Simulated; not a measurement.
# Ga_Mg (+1) in a 54-atom cell of MgO (Fm-3m), part 2 of 2

How does the lattice of MgO (Fm-3m) respond to Ga_Mg at charge +1, and which states lie at the filling edge? The model is a cell of 54 host atoms with 1 Mg taken out and 1 Ga put in.

Plane-wave PAW DFT, r2SCAN; relaxation and single points of a defect supercell at fixed charge in a uniform background.

So far: Set-up; Relaxing the atoms, r2SCAN.

### 3. Levels and charges at this geometry

Level of this step: plane-wave PAW DFT, r2SCAN; single point of a charged defect supercell on the structure relaxed with r2SCAN; PAW set soft_1.

The relaxed structure is kept and the sampling changed to a 2×2×2 shifted mesh. This run also reports how far each state near the gap is spread.

The sampling is now a 2×2×2 shifted mesh.

File qp1.point/input.yaml:

```yaml
crystal:
  checkpoint: "../qp1.relax.run"
  host: checkpoint
total_charge: 1
basis:
  ecutwfc: 500
  xc_grid: 2
hamiltonian:
  xc: r2scan
  pseudopotentials: { kind: paw, paw: { folder: soft_1 } }
kpoints:
  mp_grid: { grid: [2, 2, 2], shift: [0.5, 0.5, 0.5] }
scf:
  occupations: { method: fermi_dirac, width: 0.01 }
  max_iter: 100
output:
  forces: true
  eigenvalues: true
  charged_corrections:
    epsilon: 3.24
    static_epsilon: 10.37
    defect_position: [0.666667, 0.666667, 0.333333]
  eigenstates: { localisation: true }
  populations: true
  band_densities: [{ bands: [v1, v1] }, { bands: [c1, c1] }]
  write_density: true
  write_potential: true
  volumetric_format: npy
checkpoint:
  read: "../qp1.relax.run"
  write: "../qp1.point.run"
  compress: false
  write_wavefunctions: false
  write_every: 100000
```

On the command line:

```sh
> dft run input.yaml --threads 4 --pin off --max-ram 7536MiB --backend cpu --events-out ev --progress --plain --runs-dir out
```

Numbers of over 12 decimals in the logs are rounded to 6 here.

What it wrote:

```text
[...]
crystal.checkpoint: the structure is that of <dir>, a `relax` run, at its step 5: its result, under r2scan at a charge of 1 e; 54 atoms read, 0 with a starting moment; crystal.structure_sha256 for this input is
[...]
Crystal: 54 atoms, lattice volume = 502.776 Å³
Basis set: ecut = 500 eV, 12675 PW (Γ), exchange–correlation on 144×144×144 points (8 copies of the dense FFT grid, shifted against one another)
Bands: 271, of which v1, the nominal top of the filled ones, is band 217 counted from 1 (216 counted from 0)
Symmetry: 1 space group operations
[...]
k-points: 4 of 8 (time reversal used)
[...]
SCF iter   7: F=-69326.594917 eV  HF=-69326.594917 eV  |F-HF|=3.89e-9  |Δ(HF+E_count)|=   1.91e-8  Δρ=1.94e-6  dr2=1.10e-8  dr2_τ=1.41e-9  ethr=2.30e-11  ⟨swp⟩=11.0  Hψ=6783  notcnv=0
SCF 1 converged in 7 iterations: F = -69326.594917 eV  dr2 = 1.10e-8
[...]
SCF converged after 7 iterations
Free energy (F): -69326.594917 eV
[...]
Internal energy: -69326.594917 eV  (E = F + TS)
E sigma→0 (E₀):  -69326.594917 eV
Fermi energy:    10.576097 eV
[...]
--- Forces (eV/Å), atoms counted from 1 ---
  atom   1  Mg     0.00183435     0.00167679    -0.00612830
  atom   2  O     -0.00075304     0.00105900     0.00090931
  [... 25 atoms left out ...]
  atom  28  O      0.00704319     0.00857134    -0.02169979
  [... 3 atoms left out ...]
  atom  32  O      0.00544472    -0.02051848     0.00953735
  [... 1 atom left out ...]
  atom  34  O      0.02090660    -0.00839370    -0.00686240
  atom  35  Mg    -0.00188863    -0.00033292     0.00258875
  [... 8 atoms left out ...]
  atom  44  O     -0.02637439     0.00690184     0.00899143
  [... 1 atom left out ...]
  atom  46  O     -0.00883842     0.02198920    -0.00609048
  atom  47  Mg    -0.00026607    -0.00137644     0.00212969
  [... 2 atoms left out ...]
  atom  50  O     -0.00905421    -0.00729986     0.02882264
  atom  51  Ga     0.00469896    -0.00273895    -0.00543127
  [... 1 atom left out ...]
  atom  53  Mg     0.00096934     0.00106679    -0.00334786
  [... 1 atom left out ...]
  max |Σ_I F_I| component: 2.86e-2 eV/Å
--- Charged-cell corrections in eV (Makov–Payne, q = +1.000 e, ε = 3.240 of the electrons, 10.370 with the ions) ---
[...]
E_corr1          = +0.807157  (monopole, q²α_M/2εL)
  F Makov-Payne    = n/a  (the rows are of the electrons' constant alone; dft place-levels tells what screens the charge)
[...]
--- Band table (eV) ---
[...]
[... further k-points left out ...]
--- Löwdin populations: 54 sites ---
  site symbol       q [e]
     0     Mg      8.4329
     1      O      7.4175
  [... 25 atoms left out ...]
    27      O      7.2330
  [... 3 atoms left out ...]
    31      O      7.2331
  [... 1 atom left out ...]
    33      O      7.2331
    34     Mg      8.4192
  [... 8 atoms left out ...]
    43      O      7.2328
  [... 1 atom left out ...]
    45      O      7.2330
    46     Mg      8.4192
  [... 2 atoms left out ...]
    49      O      7.2327
    50     Ga     12.1918
  [... 1 atom left out ...]
    52     Mg      8.4192
  [... 1 atom left out ...]
  spilling = 0.008137 (of n_electrons = 434.000000)
--- Band densities, each state counted as filled ---
  window                                       electrons  max residual (eV)  cut levels
  bands: [v1, v1]                               2.000000             3.1e-9           1
  bands: [c1, c1]                               2.000000             1.4e-4           0
```

It took 1.8 min on 4 threads of Arm Neoverse N1, shared host; peak memory 3.4 GiB; 7 min of CPU time.

Reading the cycles: dr2 is the Hartree energy of the density residual (eV), the measure of convergence; HF is the Harris–Foulkes estimate of the energy, which meets the free energy F at convergence.

Under r2SCAN at a 2×2×2 shifted mesh the largest force component on this structure is 0.03 eV/Å.

States next to the filling edge at the first k-point, on the run's own zero (eigenstates.tsv). The participation number counts the atoms that a state is spread over, of 54; bands count from 0.

```
spin  band  energy (eV)  occupation  participation  largest share on  share
both   211        7.289        2.00           21.1                O8   0.06
both   212        7.342        2.00           26.1                O6   0.06
both   213        7.452        2.00           26.9               O12   0.06
both   214        7.452        2.00           26.8                O2   0.06
both   215        7.735        2.00           27.7                O6   0.05
both   216        7.735        2.00           27.7               O48   0.05
both   217       13.411        0.00           25.7              Ga51   0.14
both   218       15.118        0.00           18.6              Ga51   0.19
both   219       15.943        0.00           43.4              Ga51   0.06
both   220       16.381        0.00           39.9              Ga51   0.05
both   221       16.381        0.00           39.9              Ga51   0.06
```

Under r2SCAN at the first k-point of a 2×2×2 shifted mesh, the highest filled state is spread over 28 of 54 atoms, and the lowest empty one, 5.68 eV above it, is spread over 26 of 54 atoms.

Löwdin populations of the atoms near the centre, and their excess over far atoms of the same element, which can also hold differences between inequivalent host sites (the log counts sites from 0):

```csv
atom,distance from the centre (Å),electrons,excess
Ga51,0.01,12.192,-
O34,2.03,7.233,-0.185
O28,2.03,7.233,-0.185
O46,2.03,7.233,-0.185
O32,2.03,7.233,-0.185
O50,2.04,7.233,-0.186
O44,2.04,7.233,-0.185
Mg35,2.99,8.419,-0.014
```

Smooth density of the highest filled band in the ac plane at fractional y = 0.667, through the centre, with atoms of Mg and Ga within 0.45 Å of it.

Ten steps, logarithmic in the rise over the least value, from '0' (0.02 × 1e-3 Å⁻³) to '9' (4.76 × 1e-3 Å⁻³), each cell a mean:
```
4334565443235553211356543
3235787533246775332357764
3444688644435777544336775
4665467645653577556634675
4787545535775355557763455
4688743325776423346775333
3567653343666530235665422
4344432443344432322444335
5234554334233321441344433
3235677532124443221356653
3433677643223554332235664
4564356643432344334314564
4676534533553123335531344
3677642322455301224553223
2467653021344315752444210
2334543244233316994233224
4135654312134433896134322
2135776532124553243135541
3433677644422454322124543
4654366644542244334322443
4676435534664223345542233
4677643324666421234553222
2466653242455530322343212
4334443355234431341233324
```
Columns run along a (8.9 Å), rows up along c (8.9 Å). Atoms in or near the plane, at fractional coordinates: Mg at (0.00, 0.00), Mg at (0.00, 0.33), Mg at (0.00, 0.67), Mg at (0.33, 0.00), Mg at (0.33, 0.33), Mg at (0.33, 0.67), Mg at (0.67, 0.00), Ga at (0.67, 0.33), Mg at (0.67, 0.67).

Smooth density of the lowest empty band in the ac plane at fractional y = 0.667, through the centre, with atoms of Mg and Ga within 0.45 Å of it.

Ten even steps from '_' (-0.49 Å⁻³) to '@' (0.12 Å⁻³), each cell a mean:
```
%%%%%%%%%%%%%%%%%%%%%%%%%%%%%%%%%%%%%%%%%%%%%%%%%%
%%%%%%%%%%%%%%%%%%%%%%%%%%%%%%%%%%%%%%%%%%%%%%%%%%
%%%%%%%%%%%%%%%%%%%%%%%%%%%%%%%%%%%%%%%%%%%%%%%%%%
%%%%%%%%%%%%%%%%%%%%%%%%%%%%%%%%%%%%%%%%%%%%%%%%%%
%%%%%%%%%%%%%%%%%%%%%%%%%%%%%%%%%%%%%%%%%%%%%%%%%%
%%%%%%%%%%%%%%%%%%%%%%%%%%%%%%%%%%%%%%%%%%%%%%%%%%
%%%%%%%%%%%%%%%%%%%%%%%%%%%%%%%%%%%%%%%%%%%%%%%%%%
%%%%%%%%%%%%%%%%%%%%%%%%%%%%%%%%%%%%%%%%%%%%%%%%%%
%%%%%%%%%%%%%%%%%%%%%%%%%%%%%%%%%%%%%%%%%%%%%%%%%%
%%%%%%%%%%%%%%%%%%%%%%%%%%%%%%%%%%%%%%%%%%%%%%%%%%
%%%%%%%%%%%%%%%%%%%%%%%%%%%%%%%%%%%%%%%%%%%%%%%%%%
%%%%%%%%%%%%%%%%%%%%%%%%%%%%%%%%%%%%%%%%%%%%%%%%%%
%%%%%%%%%%%%%%%%%%%%%%%%%%%%%%%%%%%%%%%%%%%%%%%%%%
%%%%%%%%%%%%%%%%%%%%%%%%%%%%@@@@@@@@%%%%%%%%%%%%%%
%%%%%%%%%%%%%%%%%%%%%%%%%%%%@@@@##@@@@%%%%%%%%%%%%
%%%%%%%%%%%%%%%%%%%%%%%%%%%%@@%%__::@@@@%%%%%%%%%%
%%%%%%%%%%%%%%%%%%%%%%%%%%%%%%@@**--%%@@%%%%%%%%%%
%%%%%%%%%%%%%%%%%%%%%%%%%%%%%%@@@@@@@@@@%%%%%%%%%%
%%%%%%%%%%%%%%%%%%%%%%%%%%%%%%%%%%@@@@@@%%%%%%%%%%
%%%%%%%%%%%%%%%%%%%%%%%%%%%%%%%%%%%%%%%%%%%%%%%%%%
%%%%%%%%%%%%%%%%%%%%%%%%%%%%%%%%%%%%%%%%%%%%%%%%%%
%%%%%%%%%%%%%%%%%%%%%%%%%%%%%%%%%%%%%%%%%%%%%%%%%%
%%%%%%%%%%%%%%%%%%%%%%%%%%%%%%%%%%%%%%%%%%%%%%%%%%
%%%%%%%%%%%%%%%%%%%%%%%%%%%%%%%%%%%%%%%%%%%%%%%%%%
```
Columns run along a (8.9 Å), rows up along c (8.9 Å). Atoms in or near the plane, at fractional coordinates: Mg at (0.00, 0.00), Mg at (0.00, 0.33), Mg at (0.00, 0.67), Mg at (0.33, 0.00), Mg at (0.33, 0.33), Mg at (0.33, 0.67), Mg at (0.67, 0.00), Ga at (0.67, 0.33), Mg at (0.67, 0.67).

Electrostatic potential energy in the ac plane at fractional y = 0.667, through the centre, with atoms of Mg and Ga within 0.45 Å of it. With pseudopotentials it is smooth inside the atoms' cores, unlike the true potential.

Ten even steps from '0' (-75 eV) to '9' (12 eV), each cell a mean:
```
0169998500589996103899983
5479999864689999745899998
9889999998899999988999999
9999999999999999999999999
9999999999999999999999999
8999998779999987789999977
3799996226999973148999852
0389996101799983004899850
0169998510589996203799983
5579999865689999755899998
9899999998899999998999999
9999999999999999999999999
9999999999999999999999999
8999998789999989889999977
3799996226999989998999852
0389996101799989999899950
0169998400589999999899983
5579999864689998999899998
9889999998899999988899999
9999999999999999999999999
9999999999999999999999999
8999998789999987789999977
3799996226999973258999852
0389996101799982005999950
```
Columns run along a (8.9 Å; values clipped at the 3rd and 97th percentile), rows up along c (8.9 Å). Atoms in or near the plane, at fractional coordinates: Mg at (0.00, 0.00), Mg at (0.00, 0.33), Mg at (0.00, 0.67), Mg at (0.33, 0.00), Mg at (0.33, 0.33), Mg at (0.33, 0.67), Mg at (0.67, 0.00), Ga at (0.67, 0.33), Mg at (0.67, 0.67).

From the caveats of place-levels on the r2SCAN run of this state at a 2×2×2 shifted mesh, each cut to its opening words:

- charge +1: it parts from the run at its places by a charge that spreads by about 1.7 Å along one vector (1.3 Å or more is wide), by its potential at epsilon 3.24, taken [...]
- charge +1: its alignment with the host at atomic sites is doubtful: the cell is too small to show whether the defect's potential has decayed: take a larger one

### 4. What came out

```
charge                                                                 : +1
total moment                                                           : none, the run has no spin polarisation
energy gained in the first finished relaxation of this state as set up : 1.46 eV, from the randomly displaced start
largest displacement from the ideal sites                              : 0.07 Å
neighbours of Ga51                                                     : O 2.03, O 2.03, O 2.03, O 2.03, O 2.03, O 2.03 Å
move of Ga51 off its site                                              : 0.00 Å
highest filled state at the first k-point                              : spread over 28 of 54 atoms
lowest empty state at the first k-point                                : 5.68 eV above it, spread over 26 of 54 atoms
```

In words: At charge +1 the cell relaxes by 1.46 eV from its start (a figure that depends in part on that start) in its first finished relaxation; after the last one (r2SCAN) atoms stand up to 0.07 Å from the ideal sites; at the first k-point the highest filled state is spread over 28 of 54 atoms and the lowest empty one lies 5.68 eV above it. place-levels (r2SCAN) holds charge +1 at 0 μB, and puts (+1/0) at 5.11 eV (no change of the lowest state) above the valence top, with a gap of 5.68 eV. The energy fell by 1.460 eV from the randomly displaced start; against the sites as typed, O50 ends farthest off, by 0.07 Å, once the mean shift is taken out. Against a neutral run at the same places, place-levels reads the difference in charge as wide (1.70 Å where it is widest against the cell, wide from 1.26 Å); the carrier so read can be that of either run. Keep in mind: the images are only 8.9 Å apart; r2SCAN makes the gap too small and tends to spread out bound carriers.

[Logs are printed without paths, hosts, clocks, repeated set-up lines and the standing remarks that a program may print on its own settings, such as how far it seeks lower states.]

[Hosts, paths, dates, database ids (printed as entryN), source tags and the programs' standing remarks are cut or masked in the printed files.]

[A defect's name tells the site on which it was built; relaxed atoms can leave that site.]

[For some hosts the program warned that the k-mesh of the response run may be too coarse for force constants and the static dielectric constant; such warnings are not shown here.]
